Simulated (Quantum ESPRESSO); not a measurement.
# SiC (Moissanite 3C): converging a phonon run

Wanted: convergence of the phonon frequencies of SiC (Moissanite 3C).

Main program and level: Quantum ESPRESSO 7.5; DFT LDA, scalar-relativistic, plane waves, PseudoDojo norm-conserving pseudopotentials.

The experiments to compare with:

For SiC, 3C polytype (zincblende) (single crystals from silicon oxide and carbon black reaction at 2800 K, annealed in air), “On melting of silicon carbide under pressure” (2012, arxiv:1210.3244) quotes earlier work: lattice constant a (a of cubic 3C-SiC starting crystals) 4.357 Å [Starting-material characterisation; no method, uncertainty or temperature given].

“Infrared properties of SiC particles” (1999, arxiv:astro-ph/9903031) quotes from earlier work for SiC, 3C (beta, cubic zinc blende) (literature average; scatter up to 0.2): ε∞ (high-frequency dielectric constant) 6.49 [average of published experimental values; polytype label garbled in the row, 3C inferred …].

For SiC, beta-SiC (3C, zinc blende) (near-stoichiometric polycrystalline SiC fibers (Hi-S, SA, Sylramic; C/Si below 1.1), cross sections, 300 K), “Non-Destructive Mechanical Characterization of Sic Fibers by Raman Spectroscopy” (2007, arxiv:cond-mat/0701342) gives, by micro-Raman backscattering, 514.5 nm: Raman mode (TO at Gamma (degenerate TO1/TO2), approximate peak position) about 796 cm⁻¹ [polymer-derived SiC fibers with excess carbon and stacking disorder; satellite line near …].

For SiC, 3C (zinc blende) (high-purity CVD 3C-SiC wafer, 292 K), “Optical properties of silicon carbide for astrophysical applications I. New laboratory infrared reflectance spectra and optical constants” (2008, arxiv:0803.1210) gives, by FTIR reflectance, classical dispersion analysis: infrared mode (TO at Gamma) about 797.5 cm⁻¹ [TO position from reflectance band and dispersion fit; imperfect surface polish].

### 1. Set-up

The structure is cubic, space group F-43m (No. 216). The conventional cell has a = 4.358 Å, b = 4.358 Å, c = 4.358 Å, α = 90.00°, β = 90.00°, γ = 90.00°. Nearest to Si lie 4 C at 1.89 Å. Nearest to C lie 4 Si at 1.89 Å. Farther neighbours are not listed.

Coordinates:

```cif
data_structure
_symmetry_space_group_name_H-M 'F-43m'
_symmetry_Int_Tables_number 216
_cell_length_a 4.3580
_cell_length_b 4.3580
_cell_length_c 4.3580
_cell_angle_alpha 90.000
_cell_angle_beta 90.000
_cell_angle_gamma 90.000
_cell_volume 82.77
loop_
_atom_site_label
_atom_site_type_symbol
_atom_site_symmetry_multiplicity
_atom_site_Wyckoff_symbol
_atom_site_fract_x
_atom_site_fract_y
_atom_site_fract_z
_atom_site_occupancy
Si1 Si 4 a 0.00000 0.00000 0.00000 1
C1 C 4 d 0.25000 0.25000 0.75000 1
```

### 2. A first look

A cheap run with smearing and empty bands tells whether the crystal has a gap, which decides between fixed occupations and smearing later on.

File probe.in:

```
&control
   calculation = 'scf'
   prefix = 'x'
   outdir = './tmp'
   pseudo_dir = './pseudo'
   tprnfor = .true.
   tstress = .true.
   verbosity = 'high'
/
&system
   ibrav = 0
   nat = 2
   ntyp = 2
   ecutwfc = 90.0
   occupations = 'smearing'
   smearing = 'gaussian'
   degauss = 0.01
/
&electrons
   conv_thr = 1.0d-07
   mixing_beta = 0.7
   electron_maxstep = 100
/
ATOMIC_SPECIES
 Si     28.0850  Si.upf
 C      12.0110  C.upf
CELL_PARAMETERS angstrom
    -2.179000000    0.000000000    2.179000000
     0.000000000    2.179000000    2.179000000
    -2.179000000    2.179000000    0.000000000
ATOMIC_POSITIONS crystal
 Si     0.000000000   0.000000000   0.000000000
 C      0.250000000   0.250000000   0.250000000
K_POINTS automatic
 8 8 8 0 0 0
```

On the command line:

```
$ OMP_NUM_THREADS=1 mpirun -n 4 pw.x -nk 4 -in probe.in > probe.out
```

Log:

```text
[banners, grids, parts of the stress and lines that vanish by symmetry left out]
Program PWSCF v.7.5
     Message from routine setup:
     using ibrav=0 with symmetry is DISCOURAGED, use correct ibrav instead
[...]
kinetic-energy cutoff     =      90.0000  Ry
     charge density cutoff     =     360.0000  Ry
     scf convergence threshold =      1.0E-07
[...]
Exchange-correlation= SLA  PW   NOGX NOGC
                           (   1   4   0   0   0   0   0)
[...]
24 Sym. Ops. (no inversion) found
[...]
(     0          1          0      )
                  (     0          0          1      )
[...]
(  0.0000000  1.0000000  0.0000000 )
                  ( -0.0000000 -0.0000000  1.0000000 )
[...]
(     1          0         -1      )
                  (     0          0         -1      )
[...]
(  0.0000000  1.0000000  0.0000000 )
[...]
(    -1          0          1      )
                  (    -1          0          0      )
[...]
( -0.0000000 -0.0000000  1.0000000 )
                  (  0.0000000 -1.0000000 -0.0000000 )
[...]
number of k points=    29  Gaussian smearing, width (Ry)=  0.0100
[...]
End of self-consistent calculation
[...]
the Fermi energy is     9.9917 ev
!    total energy              =     -20.63322436 Ry
[...]
convergence has been achieved in   8 iterations
[...]
atom    1 type  1   force =     0.00000000    0.00000000   -0.00000000
     atom    2 type  2   force =    -0.00000000   -0.00000000    0.00000000
[...]
Total force =     0.000000     Total SCF correction =     0.000000
[...]
total   stress  (Ry/bohr**3)                   (kbar)     P=      -48.87
[...]
XML data file, charge density, pseudopotentials, collected wavefunctions

   JOB DONE.
```

Elapsed: 2.6 s, on 4 MPI ranks of Arm Neoverse V2, shared host; 10 s of CPU time.

Read from the output:

* volume per atom: 10.35 Å³
* pressure: -4.887 GPa
* gap on the k-mesh: 1.328 eV

A gap of 1.3 eV opens on this mesh, so the crystal is taken as an insulator; the start stands at -4.9 GPa.

### 3. Relaxing the cell and atoms

The relaxation runs at a cutoff a fifth above that of the response, since stress converges more slowly with the basis than frequencies do. Forces and stress are brought to rest with tight thresholds.

File relax.in:

```
&control
   calculation = 'vc-relax'
   prefix = 'x'
   outdir = './tmp'
   pseudo_dir = './pseudo'
   tprnfor = .true.
   tstress = .true.
   forc_conv_thr = 2.0d-05
   etot_conv_thr = 1.0d-07
   nstep = 40
/
&system
   ibrav = 0
   nat = 2
   ntyp = 2
   ecutwfc = 108
   occupations = 'fixed'
   nbnd = 6
/
&electrons
   conv_thr = 1.0d-11
   mixing_beta = 0.7
   electron_maxstep = 100
/
&ions
/
&cell
   press_conv_thr = 0.2
/
ATOMIC_SPECIES
 Si     28.0850  Si.upf
 C      12.0110  C.upf
CELL_PARAMETERS angstrom
    -2.179000000    0.000000000    2.179000000
     0.000000000    2.179000000    2.179000000
    -2.179000000    2.179000000    0.000000000
ATOMIC_POSITIONS crystal
 Si     0.000000000   0.000000000   0.000000000
 C      0.250000000   0.250000000   0.250000000
K_POINTS automatic
 10 10 10 0 0 0
```

On the command line:

```
$ OMP_NUM_THREADS=1 mpirun -n 4 pw.x -nk 4 -in relax.in > relax.out
```

Log:

```text
[banners, grids, parts of the stress and lines that vanish by symmetry left out]
[banner, memory and clock lines left out]
Program PWSCF v.7.5

[...]
kinetic-energy cutoff     =     108.0000  Ry
     charge density cutoff     =     432.0000  Ry
     scf convergence threshold =      1.0E-11
[...]
energy convergence thresh.=      1.0E-07
     force convergence thresh. =      2.0E-05
     press convergence thresh. =      2.0E-01
     Exchange-correlation= SLA  PW   NOGX NOGC
                           (   1   4   0   0   0   0   0)
[...]
24 Sym. Ops. (no inversion) found
[...]
number of k points=    47
[...]
End of self-consistent calculation
[...]
highest occupied, lowest unoccupied level (ev):     9.2524   10.5812
!    total energy              =     -20.63331281 Ry
[...]
convergence has been achieved in  20 iterations
[...]
atom    1 type  1   force =     0.00000000    0.00000000    0.00000000
     atom    2 type  2   force =    -0.00000000   -0.00000000    0.00000000
     Total force =     0.000000     Total SCF correction =     0.000000
[...]
total   stress  (Ry/bohr**3)                   (kbar)     P=      -49.01
[...]
number of bfgs steps    =   0
[...]
CELL_PARAMETERS (angstrom)
[...]
ATOMIC_POSITIONS (crystal)
Si               0.0000000000        0.0000000000        0.0000000000
C                0.2500000000        0.2500000000        0.2500000000
[...]
New effective cutoffs (rho, wfc):  438.01  109.81
[...]
End of self-consistent calculation
[...]
highest occupied, lowest unoccupied level (ev):     9.5690   10.8774
!    total energy              =     -20.63383038 Ry
[...]
convergence has been achieved in  10 iterations
[...]
atom    1 type  1   force =     0.00000000    0.00000000    0.00000000
     atom    2 type  2   force =    -0.00000000   -0.00000000   -0.00000000
     Total force =     0.000000     Total SCF correction =     0.000000
[...]
total   stress  (Ry/bohr**3)                   (kbar)     P=        6.13
[...]
number of bfgs steps    =   1
[...]
CELL_PARAMETERS (angstrom)
[...]
ATOMIC_POSITIONS (crystal)
Si               0.0000000000        0.0000000000       -0.0000000000
C                0.2500000000        0.2500000000        0.2500000000
[...]
New effective cutoffs (rho, wfc):  437.21  109.61
[...]
End of self-consistent calculation
[...]
highest occupied, lowest unoccupied level (ev):     9.5339   10.8446
!    total energy              =     -20.63383795 Ry
[...]
convergence has been achieved in  10 iterations
[...]
atom    1 type  1   force =    -0.00000000    0.00000000   -0.00000000
     atom    2 type  2   force =     0.00000000   -0.00000000    0.00000000
     Total force =     0.000000     Total SCF correction =     0.000000
[...]
total   stress  (Ry/bohr**3)                   (kbar)     P=       -0.20
[...]
number of bfgs steps    =   2
[...]
small trust_radius: resetting bfgs history
[...]
CELL_PARAMETERS (angstrom)
[...]
ATOMIC_POSITIONS (crystal)
Si               0.0000000000        0.0000000000       -0.0000000000
C                0.2500000000        0.2500000000        0.2500000000
[...]
New effective cutoffs (rho, wfc):  437.23  109.62
[...]
End of self-consistent calculation
[...]
highest occupied, lowest unoccupied level (ev):     9.5352   10.8458
!    total energy              =     -20.63383795 Ry
[...]
convergence has been achieved in   7 iterations
[...]
atom    1 type  1   force =    -0.00000000   -0.00000000    0.00000000
     atom    2 type  2   force =    -0.00000000   -0.00000000    0.00000000
     Total force =     0.000000     Total SCF correction =     0.000000
[...]
total   stress  (Ry/bohr**3)                   (kbar)     P=        0.03
[...]
bfgs converged in   4 scf cycles and   3 bfgs steps
[...]
End of BFGS Geometry Optimization
     Final enthalpy           =     -20.6338379547 Ry
     File ./tmp/x.bfgs deleted, as requested
[...]
CELL_PARAMETERS (angstrom)
[...]
ATOMIC_POSITIONS (crystal)
Si               0.0000000000        0.0000000000       -0.0000000000
C                0.2500000000        0.2500000000        0.2500000000
[...]
Final scf calculation at the relaxed structure.
[...]
kinetic-energy cutoff     =     108.0000  Ry
     charge density cutoff     =     432.0000  Ry
     scf convergence threshold =      1.0E-13
[...]
press convergence thresh. =      2.0E-01
     Exchange-correlation= SLA  PW   NOGX NOGC
                           (   1   4   0   0   0   0   0)
[...]
24 Sym. Ops. (no inversion) found
[...]
number of k points=    47
[...]
c_bands:  2 eigenvalues not converged
     c_bands:  1 eigenvalues not converged
     c_bands:  1 eigenvalues not converged
[...]
c_bands:  1 eigenvalues not converged
[...]
End of self-consistent calculation
[...]
highest occupied, lowest unoccupied level (ev):     9.5352   10.8458
!    total energy              =     -20.63383593 Ry
[...]
convergence has been achieved in  16 iterations
[...]
atom    1 type  1   force =    -0.00000000   -0.00000000    0.00000000
     atom    2 type  2   force =     0.00000000    0.00000000   -0.00000000
     Total force =     0.000000     Total SCF correction =     0.000000
[...]
total   stress  (Ry/bohr**3)                   (kbar)     P=        0.04
[...]
XML data file, charge density, pseudopotentials, collected wavefunctions
```

The job ended after 22 s (4 MPI ranks).

Relaxation path:

```
step  energy less that of the first step (eV)  largest force (eV/Å)  pressure (GPa)  volume (Å³)
   1                                   0.0000                0.0000           -4.90        20.69
   2                                  -0.0070                0.0000            0.61        20.18
   3                                  -0.0071                0.0000           -0.02        20.23
   4                                  -0.0071                0.0000            0.00        20.23
   5                                  -0.0071                0.0000            0.00        20.23
```

```
conventional cell, symmetrised  before  after  change
                         a (Å)   4.358  4.326  -0.7 %
                         b (Å)   4.358  4.326  -0.7 %
                         c (Å)   4.358  4.326  -0.7 %
              volume (Å³/atom)   10.35  10.12  -2.2 %
```

The relaxed structure:

```cif
data_structure
_symmetry_space_group_name_H-M 'P 1'
_symmetry_Int_Tables_number 1
_cell_length_a 3.0586
_cell_length_b 3.0586
_cell_length_c 3.0586
_cell_angle_alpha 60.000
_cell_angle_beta 60.000
_cell_angle_gamma 60.000
_cell_volume 20.23
loop_
_atom_site_label
_atom_site_type_symbol
_atom_site_fract_x
_atom_site_fract_y
_atom_site_fract_z
_atom_site_occupancy
Si1 Si 0.00000 0.00000 0.00000 1
C2 C 0.25000 0.25000 0.25000 1
```

The last row of the table of steps is pw.x's closing run on a basis chosen anew for the final cell, so its energy can jump.

This step gave:

```
volume per atom   : 10.12 Å³
pressure          : 0.004 GPa
gap on the k-mesh : 1.311 eV
```

The volume changes by -2.2 % from the cell with which this run began.

### 4. Self-consistent run for the response

The response is built on this ground state, so it is converged far tighter than an energy would need. With a gap, occupations are fixed, which also allows the response to an electric field.

File scf.in:

```
&control
   calculation = 'scf'
   prefix = 'x'
   outdir = './tmp'
   pseudo_dir = './pseudo'
   tprnfor = .true.
   tstress = .true.
/
&system
   ibrav = 0
   nat = 2
   ntyp = 2
   ecutwfc = 90.0
   occupations = 'fixed'
   nbnd = 6
/
&electrons
   conv_thr = 1.0d-12
   mixing_beta = 0.7
   electron_maxstep = 100
/
ATOMIC_SPECIES
 Si     28.0850  Si.upf
 C      12.0110  C.upf
CELL_PARAMETERS angstrom
    -2.162766515    0.000000000    2.162766515
     0.000000000    2.162766515    2.162766515
    -2.162766515    2.162766515    0.000000000
ATOMIC_POSITIONS crystal
 Si     0.000000000   0.000000000   0.000000000
 C      0.250000000   0.250000000   0.250000000
K_POINTS automatic
 12 12 12 0 0 0
```

On the command line:

```
$ OMP_NUM_THREADS=1 mpirun -n 4 pw.x -nk 4 -in scf.in > scf.out
```

Log:

```text
[banners, grids, parts of the stress and lines that vanish by symmetry left out]
[banner, memory and clock lines left out]
Program PWSCF v.7.5

[...]
kinetic-energy cutoff     =      90.0000  Ry
     charge density cutoff     =     360.0000  Ry
     scf convergence threshold =      1.0E-12
[...]
Exchange-correlation= SLA  PW   NOGX NOGC
                           (   1   4   0   0   0   0   0)
[...]
24 Sym. Ops. (no inversion) found
[...]
number of k points=    72
[...]
c_bands:  1 eigenvalues not converged
[...]
End of self-consistent calculation
[...]
highest occupied, lowest unoccupied level (ev):     9.5350   10.8458
!    total energy              =     -20.63383628 Ry
[...]
convergence has been achieved in  21 iterations
[...]
atom    1 type  1   force =    -0.00000000    0.00000000   -0.00000000
     atom    2 type  2   force =     0.00000000   -0.00000000    0.00000000
     Total force =     0.000000     Total SCF correction =     0.000000
[...]
total   stress  (Ry/bohr**3)                   (kbar)     P=        0.06
[...]
XML data file, charge density, pseudopotentials, collected wavefunctions
```

Run time: 8.3 s. Hardware: 4 MPI ranks; 33 s of CPU time.

This step gave:

- pressure: 0.006000 GPa

The cell stands at 0.0060 GPa, close enough for phonons.

[end of part 1 of 4]

[Host names and launcher messages were left out of these logs when they were recorded.]

[Logs are printed without paths, hosts, clocks, repeated set-up lines and the standing remarks that a program may print on its own settings, such as how far it seeks lower states.]

[Hosts, paths, dates, database ids (printed as entryN), source tags and the programs' standing remarks are cut or masked in the printed files.]
